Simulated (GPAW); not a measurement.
## O K-edge XANES of BaVO3 (Pm-3m)

Aim: the near-edge shape at the O K edge of BaVO3 (Pm-3m), and what the core hole does to it.

Program: GPAW 26.7.0. Level of theory: X-ray absorption from dipole matrix elements to empty bands, plane-wave PAW LDA+U. Results are calculated unless marked as measured.

**1. Set-up**

The structure is cubic, space group Pm-3m (No. 221). Conventional cell: a = 3.982 Å, b = 3.982 Å, c = 3.982 Å, α = 90.00°, β = 90.00°, γ = 90.00°. Nearest to Ba lie 12 O at 2.82 Å. Nearest to V lie 6 O at 1.99 Å. Nearest to O lie 2 V at 1.99 Å and 4 Ba at 2.82 Å. Farther neighbours and most contacts between anions are not listed.

Structure file:

```xyz
5
Lattice="3.9825 0.0000 0.0000 0.0000 3.9825 0.0000 0.0000 0.0000 3.9825" Properties=species:S:1:pos:R:3 pbc="T T T"
Ba    0.0000    0.0000    0.0000
V     1.9912    1.9912    1.9912
O     1.9912    1.9912    0.0000
O     0.0000    1.9912    1.9912
O     1.9912    0.0000    1.9912
```

**2. The field without a hole**

A plain self-consistent run shows whether there is a gap and which moments survive; both decide the set-up of the core-hole run.

scf.py reads:

```python
import numpy as np
from ase import Atoms
from ase.parallel import parprint, paropen
from gpaw import GPAW, PW, FermiDirac, Mixer, MixerDif, setup_paths
from gpaw.test import gen
setup_paths.insert(0, '.')
gen('O', name='nch1s', xcname='LDA', corehole=(1, 0, 0), write_xml=True)
from gpaw.mpi import world
world.barrier()

atoms = Atoms('BaVO3',
    cell=[[3.982485, 0, 0],
     [0, 3.982485, 0],
     [0, 0, 3.982485]],
    scaled_positions=[[0, 0, 0],
     [0.5, 0.5, 0.5],
     [0.5, 0.5, 0],
     [0, 0.5, 0.5],
     [0.5, 0, 0.5]],
    magmoms=[0.0, 2.0, 0.0, 0.0, 0.0],
    pbc=True)
atoms.calc = calc = GPAW(legacy_gpaw=True, mode=PW(500), xc='LDA', setups={'V': ':d,4', 2: 'nch1s'},
    kpts={'size': (6, 6, 6), 'gamma': True}, occupations=FermiDirac(0.05),
    charge=0, mixer=MixerDif(0.05, 8, 50), maxiter=150,
    convergence={'density': 0.0001}, txt='scf.txt')
energy = atoms.get_potential_energy() + calc.get_reference_energy()
ef = calc.get_fermi_level()
out = dict(energy=energy, fermi=ef, forces=atoms.get_forces().tolist(), magmoms=atoms.get_magnetic_moments().tolist())
parprint(f'all-electron energy {energy:.4f} eV, Fermi level {ef:.4f} eV')
ev = np.array([[calc.get_eigenvalues(k, s) for k in range(len(calc.get_ibz_k_points()))] for s in range(calc.get_number_of_spins())])
out['homo'], out['lumo'], out['counts'] = ev[ev < ef].max(), ev[ev > ef].min(), sorted(set((ev < ef).sum((0, 2)).tolist()))
out['filled'] = (ev[:, 0] < ef).sum(1).tolist()
import json
with paropen('out.json', 'w') as f:
    json.dump(out, f)
```

Started as:

```bash
OMP_NUM_THREADS=1 mpirun -n 4 gpaw python scf.py
```

Numbers of over 12 decimals in the logs are rounded to 6 here.

What it wrote:

```text
Input parameters:
  convergence: {density: 0.0001}
  kpts: {gamma: True,
         size: (6, 6, 6)}
  maxiter: 150
  mixer: {backend: pulay,
          beta: 0.05,
          method: difference,
          nmaxold: 8,
          weight: 50}
  mode: {ecut: 500.0,
         name: pw}
  occupations: {fixmagmom: False,
                name: fermi-dirac,
                width: 0.05}
  setups: {2: nch1s,
           V: :d,4}

Initialize ...

[... PAW data sets ...]

Reference energy: -252959.099592  # eV

Spin-polarized calculation.
Initial magnetic moment: 2.000000

[... convergence settings ...]
Symmetries present (total): 16
  [... symmetry matrices ...]

216 k-points: 6 x 6 x 6 Monkhorst-Pack grid + [1/12,1/12,1/12]
40 k-points in the irreducible part of the Brillouin zone
       k-points in crystal coordinates                weights
   0:     0.00000000    0.00000000    0.00000000          1/216
   1:     0.00000000    0.00000000    0.16666667          2/216
   2:     0.00000000    0.00000000    0.33333333          2/216
   3:     0.00000000    0.00000000    0.50000000          1/216
   4:     0.16666667    0.00000000    0.00000000          4/216
   5:     0.16666667    0.00000000    0.16666667          8/216
   6:     0.16666667    0.00000000    0.33333333          8/216
   7:     0.16666667    0.00000000    0.50000000          4/216
   8:     0.16666667    0.16666667    0.00000000          4/216
   9:     0.16666667    0.16666667    0.16666667          8/216
          ...
  39:     0.50000000    0.50000000    0.50000000          1/216

Wave functions: Plane wave expansion
  Cutoff energy: 500.000 eV
  Number of coefficients (min, max): 1568, 1628
  Pulay-stress correction: 0.000000 eV/Ang^3 (de/decut=0.000000)
  Using FFTW library
  Wavefunction extrapolation:
    Improved wavefunction reuse through dual PAW basis

Occupation numbers: Fermi-Dirac:
  width: 0.0500  # eV

Eigensolver
   Davidson(niter=2)

Densities:
  Coarse grid: 21*21*21 grid
  Fine grid: 42*42*42 grid
  Total Charge: 0.000000

Density mixing:
  Method: difference
  Backend: pulay
  Linear mixing parameter: 0.05
  old densities: 8
  Width of damping distribution: 1.1
  Damping of long wavelength oscillations: 50

[... Hamiltonian set-up ...]
Number of atoms: 5
Number of atomic orbitals: 30
Number of bands in calculation: 30
Number of valence electrons: 41
Bands to converge: occupied

... initialized

Initializing position-dependent things.

Density initialized from atomic densities
Creating initial wave functions:
  30 bands from LCAO basis set

Positions:
   0 Ba     0.000000    0.000000    0.000000    ( 0.0000,  0.0000,  0.0000)
   1 V      1.991243    1.991243    1.991243    ( 0.0000,  0.0000,  2.0000)
   2 O      1.991243    1.991243    0.000000    ( 0.0000,  0.0000,  0.0000)
   3 O      0.000000    1.991243    1.991243    ( 0.0000,  0.0000,  0.0000)
   4 O      1.991243    0.000000    1.991243    ( 0.0000,  0.0000,  0.0000)

Unit cell:
           periodic     x           y           z      points  spacing
  1. axis:    yes    3.982485    0.000000    0.000000    21     0.1896
  2. axis:    yes    0.000000    3.982485    0.000000    21     0.1896
  3. axis:    yes    0.000000    0.000000    3.982485    21     0.1896

  Lengths:   3.982485   3.982485   3.982485
  Angles:   90.000000  90.000000  90.000000

Effective grid spacing dv^(1/3) = 0.1896

iter:   1   -43.046637                   +2.0078
iter:   2   -41.725499   -0.94  -1.02    +1.3024
iter:   3   -38.439552   -0.75  -1.09    +1.0139
iter:   4   -38.458031   -2.03  -1.47    +1.0564
iter:   5   -38.785659   -1.73  -1.46    +1.0598
iter:   6   -38.397276   -1.78  -1.63    +1.0176
iter:   7   -38.409608   -2.81  -2.21    +1.0123
iter:   8   -38.478021   -2.51  -2.16    +0.9936
iter:   9   -38.407641   -3.26  -2.07    +0.9972
iter:  10   -38.387577   -3.44  -2.28    +0.9985
iter:  11   -38.366745   -3.59  -2.51    +0.9982
iter:  12   -38.384750   -3.73  -2.89    +0.9996
iter:  13   -38.387917   -3.95  -2.87    +1.0001
iter:  14   -38.387215c  -4.99  -2.89    +1.0000
iter:  15   -38.386793c  -5.44  -3.04    +1.0000
iter:  16   -38.386178c  -4.82  -3.14    +1.0000
iter:  17   -38.386212c  -5.99  -3.56    +1.0000
iter:  18   -38.388055c  -4.40  -3.49    +1.0000
iter:  19   -38.386631c  -4.92  -2.94    +1.0000
iter:  20   -38.386130c  -4.74  -3.23    +1.0000
[...]
iter:  30   -38.386236c  -6.16  -3.84    +1.0000
iter:  31   -38.386244c  -6.77  -3.97    +1.0000
iter:  32   -38.386254c  -6.95  -3.99    +1.0000
iter:  33   -38.386225c  -6.46  -4.04c   +1.0000
iter:  34   -38.386243c  -7.03  -4.33c   +1.0000
iter:  35   -38.386234c  -7.18  -4.22c   +1.0000
iter:  36   -38.386228c  -7.55c -4.41c   +1.0000

Converged after 36 iterations.

Dipole moment: (0.000000, 0.000000, 0.000000) |e|*Ang

Total magnetic moment: (0.000000, 0.000000, 1.000000)
Local magnetic moments:
   0 Ba ( 0.000000,  0.000000, -0.008838)
   1 V  ( 0.000000,  0.000000,  1.244945)
   2 O  ( 0.000000,  0.000000, -0.073776)
   3 O  ( 0.000000,  0.000000, -0.073718)
   4 O  ( 0.000000,  0.000000, -0.073718)

Energy contributions relative to reference atoms: (reference = -252959.099592)

Kinetic:        +12.721032
Potential:      -15.525857
External:        +0.000000
XC:             -35.630796
Entropy (-ST):   -0.023797
Local:           +0.061291
SIC:             +0.000000
--------------------------
Free energy:    -38.398126
Extrapolated:   -38.386228

Spin contamination: 0.358562 electrons
Showing only first 2 kpts
                      Up                     Down
 Kpt  Band  Eigenvalues  Occupancy  Eigenvalues  Occupancy
  0    18      6.92488    1.00000      6.97532    1.00000
  0    19      6.92710    1.00000      6.97562    1.00000
  0    20      7.13131    1.00000      9.81387    0.00000
  0    21      7.13131    1.00000      9.81387    0.00000

  1    18      6.78725    1.00000      6.80415    1.00000
  1    19      6.78725    1.00000      6.80415    1.00000
  1    20      6.94517    1.00000      9.86154    0.00000
  1    21      7.79586    1.00000     10.25630    0.00000

Fermi level: 8.51071

No gap
No difference between direct/indirect transitions

Forces in eV/Ang:
  0 Ba    0.00000    0.00000    0.00000
  1 V    -0.00000   -0.00000    0.00000
  2 O    -0.00000   -0.00000    0.00000
  3 O     0.00000    0.00000    0.00000
  4 O     0.00000    0.00000    0.00000
Scalar-relativistic atomic LDA calculation for O (Oxygen, Z=8)
Core hole in 1s state (1s occupation: 2.0)
300 radial gridpoints.
|------------------------------------------------|
|------------------------------------------------|
[... the atom generator's iteration count ...]

Energy contributions:
-------------------------
Kinetic:      +74.266897
XC:            -7.772280
Potential:   -141.018865
-------------------------
Total:        -74.524248

state      eigenvalue         ekin         rmax
-----------------------------------------------
1s^2.0 :   -18.772897    28.821965        0.130
2s^2.0 :    -0.872866     3.204810        0.874
2p^4.0 :    -0.337925     2.553337        0.813
-----------------------------------------------
(units: Bohr and Hartree)

Generating PAW setup
Kinetic energy of the core from tauc = 57.689706
Cutoffs:
rc(s)=1.300
rc(p)=1.130
rc(d)=1.170
rc(vbar)=1.300
rc(comp)=1.260
rc(nct)=1.300

Kinetic energy of the core states: 57.643930
Charge: 0.0
Core electrons: 2.0
Valence electrons: 6.0
Pseudo-core charge: 0.000776
Shape function alpha=6.299
Pseudo-electron charge 5.666261
state    eigenvalue         norm
--------------------------------
2s(2) :    -0.872866     1.079797
*s    :     0.127134
2p(4) :    -0.337925     0.876472
*p    :     0.662075
*d    :     0.000000
--------------------------------

Diagonalizing with gridspacing h=0.050

state   all-electron     PAW
-------------------------------
2s:      -0.872866    -0.873954
2p:      -0.337925    -0.341740
*d:                    0.050276
*f:                    0.077289
-------------------------------
all-electron energy -252997.4858 eV, Fermi level 8.5107 eV
```

The job ended after 42 s (4 MPI ranks of Arm Neoverse V2, shared host; peak memory 0.24 GiB; 2.8 min of CPU time).

The mesh shows no gap, so the system is treated as a metal and the core electron is put at the Fermi level (neutral cell).

Site moments (μB): -0.01, 1.25, -0.07, -0.07, -0.07.

**3. Spectrum without a core hole, O atom 3**

Without a hole the spectrum is the empty density of states of the right symmetry on the absorber, weighted by matrix elements. It needs only the small cell and serves as the baseline. The data set with a hole of occupation 0 only carries the core orbital.

The absorber has 2 V at 1.99 Å (linear, site symmetry 4/mmm).

xas.py reads:

```python
import numpy as np
from ase import Atoms
from ase.parallel import parprint, paropen
from gpaw import GPAW, PW, FermiDirac, Mixer, MixerDif, setup_paths
from gpaw.test import gen
setup_paths.insert(0, '.')
gen('O', name='nch1s', xcname='LDA', corehole=(1, 0, 0), write_xml=True)
from gpaw.mpi import world
world.barrier()

atoms = Atoms('BaVO3',
    cell=[[3.982485, 0, 0],
     [0, 3.982485, 0],
     [0, 0, 3.982485]],
    scaled_positions=[[0, 0, 0],
     [0.5, 0.5, 0.5],
     [0.5, 0.5, 0],
     [0, 0.5, 0.5],
     [0.5, 0, 0.5]],
    magmoms=[0.0, 2.0, 0.0, 0.0, 0.0],
    pbc=True)
atoms.calc = calc = GPAW(legacy_gpaw=True, mode=PW(500), xc='LDA', setups={'V': ':d,4', 2: 'nch1s'},
    kpts={'size': (9, 9, 9), 'gamma': True}, occupations=FermiDirac(0.1),
    charge=0, mixer=MixerDif(0.05, 8, 50), maxiter=150,
    convergence={'density': 0.0001}, txt='scf.txt')
energy = atoms.get_potential_energy() + calc.get_reference_energy()
ef = calc.get_fermi_level()
out = dict(energy=energy, fermi=ef, forces=atoms.get_forces().tolist(), magmoms=atoms.get_magnetic_moments().tolist())
parprint(f'all-electron energy {energy:.4f} eV, Fermi level {ef:.4f} eV')
ev = np.array([[calc.get_eigenvalues(k, s) for k in range(len(calc.get_ibz_k_points()))] for s in range(calc.get_number_of_spins())])
out['homo'], out['lumo'], out['counts'] = ev[ev < ef].max(), ev[ev > ef].min(), sorted(set((ev < ef).sum((0, 2)).tolist()))
out['filled'] = (ev[:, 0] < ef).sum(1).tolist()

from ase.units import Ha
from gpaw.xas import dipole_matrix_elements
nb = int(calc.get_number_of_electrons() / 2) + 46
top, nb = nb, nb + 8 + nb // 12
nscf = calc.fixed_density(kpts={'size': (5, 5, 5), 'gamma': True}, nbands=nb,
    convergence={'bands': top, 'eigenstates': 1e-5}, maxiter=60, txt='nscf.txt')
cell = atoms.cell.array
ops = [cell.T @ U.T @ np.linalg.inv(cell.T) for U in nscf.wfs.kd.symmetry.op_scc]
E = np.arange(-25, 34, 0.1)
fwhm = np.interp(E, [4, 25], [0.9, 3.5])
Y, X, zero, highest = 0, 0, 1e9, 1e9
for spin in range(nscf.get_number_of_spins()):
    wfs = nscf.wfs
    A = dipole_matrix_elements(wfs.setups[2])
    eps = np.zeros((wfs.kd.nibzkpts, nb))
    d = np.zeros((3, A.shape[1], wfs.kd.nibzkpts, nb), complex)
    for kpt in wfs.kpt_u:
        if kpt.s == spin and 2 in kpt.P_ani:
            eps[kpt.k] = kpt.eps_n * Ha
            d[:, :, kpt.k] = (kpt.weight * wfs.nspins / 2) ** 0.5 * np.inner(A, kpt.P_ani[2])
    world.sum(eps)
    world.sum(d)
    T = np.einsum('amkn,bmkn->abkn', d, d.conj()).real
    T = sum(np.einsum('ai,ijkn,bj->abkn', R, T, R) for R in ops) / len(ops)
    empty = eps > ef
    zero, highest = min(zero, eps[empty].min()), min(highest, eps[:, top - 1].min())
    lines = [(eps, T, empty)] if spin == 0 else lines + [(eps, T, empty)]
for eps, T, empty in lines:
    f = np.einsum('aakn->akn', T).reshape(3, -1)
    x = eps.ravel() - zero
    w = np.interp(x, E, fwhm) / 2.35482
    g = np.exp(-0.5 * ((E[:, None] - x) / w) ** 2) / (w * (2 * np.pi) ** 0.5)
    Y = Y + (f * empty.ravel()) @ g.T
    X = X + (f * ~empty.ravel()) @ g.T
out.update(E=E.round(2).tolist(), xas=Y.tolist(), xes=X.tolist(), zero=zero, valid=highest - zero, nk=len(eps), nb=nb)
for i in range(0, len(E), 10):
    parprint(f'{E[i]:7.2f}', *(f'{v:10.3e}' for v in Y[:, i]))
import json
with paropen('out.json', 'w') as f:
    json.dump(out, f)
```

Started as:

```bash
OMP_NUM_THREADS=1 mpirun -n 4 gpaw python xas.py
```

What it wrote:

```text
Input parameters:
  convergence: {density: 0.0001}
  kpts: {gamma: True,
         size: (9, 9, 9)}
  maxiter: 150
  mixer: {backend: pulay,
          beta: 0.05,
          method: difference,
          nmaxold: 8,
          weight: 50}
  mode: {ecut: 500.0,
         name: pw}
  occupations: {fixmagmom: False,
                name: fermi-dirac,
                width: 0.1}
  setups: {2: nch1s,
           V: :d,4}

[...]
2s:      -0.872866    -0.873954
2p:      -0.337925    -0.341740
*d:                    0.050276
*f:                    0.077289
-------------------------------
all-electron energy -252997.4975 eV, Fermi level 8.4240 eV
 -25.00 2.581e-252 2.581e-252 2.248e-252
 -24.00 1.449e-242 1.449e-242 1.270e-242
 -23.00 5.187e-233 5.187e-233 4.582e-233
 -22.00 1.184e-223 1.184e-223 1.055e-223
[...]
32.00  1.801e-04  1.801e-04  7.421e-05
  33.00  1.885e-04  1.885e-04  9.776e-05
[key lines of the parts left out:]
Converged after 18 iterations.
Dipole moment: (-0.000000, -0.000000, -0.000000) |e|*Ang
Free energy:    -38.424793
Fermi level: 8.42403
```

Wall time 55 s (4 MPI ranks); peak memory 0.31 GiB.

The O K spectrum, O atom 3, no core hole (energy from the lowest empty level; intensity scaled to a mean of 1 over the first 20 eV):

| E (eV) | intensity |
| --- | --- |
| -2.0 | 0.00 |
| -1.4 | 0.00 |
| -0.8 | 0.08 |
| -0.2 | 0.96 |
| 0.4 | 1.22 |
| 1.0 | 0.23 |
| 1.6 | 0.26 |
| 2.2 | 0.70 |
| 2.8 | 1.24 |
| 3.4 | 0.91 |
| 4.0 | 0.84 |
| 4.6 | 1.00 |
| 5.2 | 1.00 |
| 5.8 | 1.06 |
| 6.4 | 1.13 |
| 7.0 | 1.38 |
| 7.6 | 1.56 |
| 8.2 | 1.32 |
| 8.8 | 0.84 |
| 9.4 | 0.52 |
| 10.0 | 0.51 |
| 10.6 | 0.61 |
| 11.2 | 0.74 |
| 11.8 | 0.96 |
| 12.4 | 1.23 |
| 13.0 | 1.44 |
| 13.6 | 1.48 |
| 14.2 | 1.38 |
| 14.8 | 1.27 |
| 15.4 | 1.21 |
| 16.0 | 1.14 |
| 16.6 | 1.05 |
| 17.2 | 0.99 |
| 17.8 | 0.99 |
| 18.4 | 1.00 |
| 19.0 | 0.96 |
| 19.6 | 0.84 |
| 20.2 | 0.68 |
| 20.8 | 0.53 |
| 21.4 | 0.43 |
| 22.0 | 0.38 |
| 22.6 | 0.37 |
| 23.2 | 0.39 |
| 23.8 | 0.40 |
| 24.4 | 0.41 |
| 25.0 | 0.41 |
| 25.6 | 0.40 |
| 26.2 | 0.40 |
| 26.8 | 0.41 |
| 27.4 | 0.43 |
| 28.0 | 0.46 |
| 28.6 | 0.50 |
| 29.2 | 0.55 |
| 29.8 | 0.61 |
| 30.4 | 0.66 |
| 31.0 | 0.72 |
| 31.6 | 0.77 |

Main maxima below 24 eV (height): 0.2 eV (1.43), 2.8 eV (1.24), 4.8 eV (1.04), 7.6 eV (1.56) and 13.4 eV (1.49). A K edge sees empty p states; the first features are O p mixed into the empty d states of the V neighbours, and the broad ones above probably into the cations' higher empty bands.

The same matrix elements for filled bands give the O K emission of O atom 3 (ground-state approximation; energy from the lowest empty level, largest value 1):

| E (eV) | emission |
| --- | --- |
| -24.00 | 0.00 |
| -23.25 | 0.00 |
| -22.50 | 0.00 |
| -21.75 | 0.00 |
| -21.00 | 0.00 |
| -20.25 | 0.00 |
| -19.50 | 0.00 |
| -18.75 | 0.00 |
| -18.00 | 0.00 |
| -17.25 | 0.00 |
| -16.50 | 0.00 |
| -15.75 | 0.00 |
| -15.00 | 0.00 |
| -14.25 | 0.00 |
| -13.50 | 0.00 |
| -12.75 | 0.00 |
| -12.00 | 0.01 |
| -11.25 | 0.02 |
| -10.50 | 0.00 |
| -9.75 | 0.00 |
| -9.00 | 0.00 |
| -8.25 | 0.00 |
| -7.50 | 0.00 |
| -6.75 | 0.02 |
| -6.00 | 0.22 |
| -5.25 | 0.46 |
| -4.50 | 0.79 |
| -3.75 | 0.58 |
| -3.00 | 0.60 |
| -2.25 | 1.00 |
| -1.50 | 0.39 |
| -0.75 | 0.08 |
| 0.00 | 0.02 |
| 0.75 | 0.00 |
| 1.50 | 0.00 |
| 2.25 | 0.00 |
| 3.00 | 0.00 |

Emission maxima: -4.4 eV (0.80) and -2.2 eV (1.00).

**4. Supercell without a hole, the energy reference**

The photon energy needs a difference of total energies, so the cell and mesh of the coming hole run are first run without a hole.

scf.py, as its differences from that of step 2:

```diff
@@ -10,15 +10,30 @@
 
-atoms = Atoms('BaVO3',
-    cell=[[3.982485, 0, 0],
-     [0, 3.982485, 0],
-     [0, 0, 3.982485]],
+atoms = Atoms('Ba4V4O12',
+    cell=[[3.982485, 3.982485, 3.982485],
+     [-3.982485, 3.982485, -3.982485],
+     [-3.982485, -3.982485, 3.982485]],
     scaled_positions=[[0, 0, 0],
+     [0, 0.5, 0.5],
+     [0.5, 0, 0.5],
+     [0.5, 0.5, 0],
+     [0.5, 0, 0],
      [0.5, 0.5, 0.5],
-     [0.5, 0.5, 0],
-     [0, 0.5, 0.5],
-     [0.5, 0, 0.5]],
-    magmoms=[0.0, 2.0, 0.0, 0.0, 0.0],
+     [0, 0, 0.5],
+     [0, 0.5, 0],
+     [0.25, 0, 0.75],
+     [0.25, 0.5, 0.25],
+     [0.75, 0, 0.25],
+     [0.75, 0.5, 0.75],
+     [0.5, 0.25, 0.25],
+     [0.5, 0.75, 0.75],
+     [0, 0.25, 0.75],
+     [0, 0.75, 0.25],
+     [0.25, 0.75, 0],
+     [0.25, 0.25, 0.5],
+     [0.75, 0.75, 0.5],
+     [0.75, 0.25, 0]],
+    magmoms=[0.0, 0.0, 0.0, 0.0, 2.0, 2.0, 2.0, 2.0, 0.0, 0.0, 0.0, 0.0, 0.0, 0.0, 0.0, 0.0, 0.0, 0.0, 0.0, 0.0],
     pbc=True)
-atoms.calc = calc = GPAW(legacy_gpaw=True, mode=PW(500), xc='LDA', setups={'V': ':d,4', 2: 'nch1s'},
-    kpts={'size': (6, 6, 6), 'gamma': True}, occupations=FermiDirac(0.05),
+atoms.calc = calc = GPAW(legacy_gpaw=True, mode=PW(500), xc='LDA', setups={'V': ':d,4', 8: 'nch1s'},
+    kpts={'size': (3, 3, 3), 'gamma': True}, occupations=FermiDirac(0.1),
     charge=0, mixer=MixerDif(0.05, 8, 50), maxiter=150,
```

Started as:

```bash
OMP_NUM_THREADS=1 mpirun -n 4 gpaw python scf.py
```

What it wrote:

```text
Input parameters:
  convergence: {density: 0.0001}
  kpts: {gamma: True,
         size: (3, 3, 3)}
  maxiter: 150
  mixer: {backend: pulay,
          beta: 0.05,
          method: difference,
          nmaxold: 8,
          weight: 50}
  mode: {ecut: 500.0,
         name: pw}
  occupations: {fixmagmom: False,
                name: fermi-dirac,
                width: 0.1}
  setups: {8: nch1s,
           V: :d,4}

Initialize ...

[... PAW data sets ...]

Reference energy: -1011836.398368  # eV

Spin-polarized calculation.
Initial magnetic moment: 8.000000

[...]
iter: 148  -155.123317c  -6.78  -3.81    +4.0003
iter: 149  -155.123636c  -6.33  -3.96    +4.0003
iter: 150  -155.123623c  -6.88  -4.13c   +4.0003

Did not converge!

Here are some tips:

1) Make sure the geometry and spin-state is physically sound.
2) Use less aggressive density mixing.
3) Solve the eigenvalue problem more accurately at each scf-step.
4) Use a smoother distribution function for the occupation numbers.
5) Try adding more empty states.
6) Use enough k-points.
7) Don't let your structure optimization algorithm take too large steps.
8) Solve the Poisson equation more accurately.
9) Better initial guess for the wave functions.

See details here:
```

Wall time 13 min (4 MPI ranks); peak memory 0.4 GiB.

No converged result was reached; the numbers in the log don't describe the system.

The iterations didn't settle within their limit, so this step gives no result.

(Part 1 of 2 ends here.)

[Banner, clock and machine lines of the logs are left out without a mark of their own.]

[Logs are printed without paths, hosts, clocks, repeated set-up lines and the standing remarks that a program may print on its own settings, such as how far it seeks lower states.]

[Hosts, paths, dates, database ids (printed as entryN), source tags and the programs' standing remarks are cut or masked in the printed files.]

[Lists of maxima count a maximum above −3 eV only where it reaches 4 % of the highest in the window and stands out from its surroundings by 2 % of it (1.5 % where it reaches 55 %); shoulders and weaker maxima are passed over, and of the rest the first, up to two pre-edge ones and the few strongest are named.]
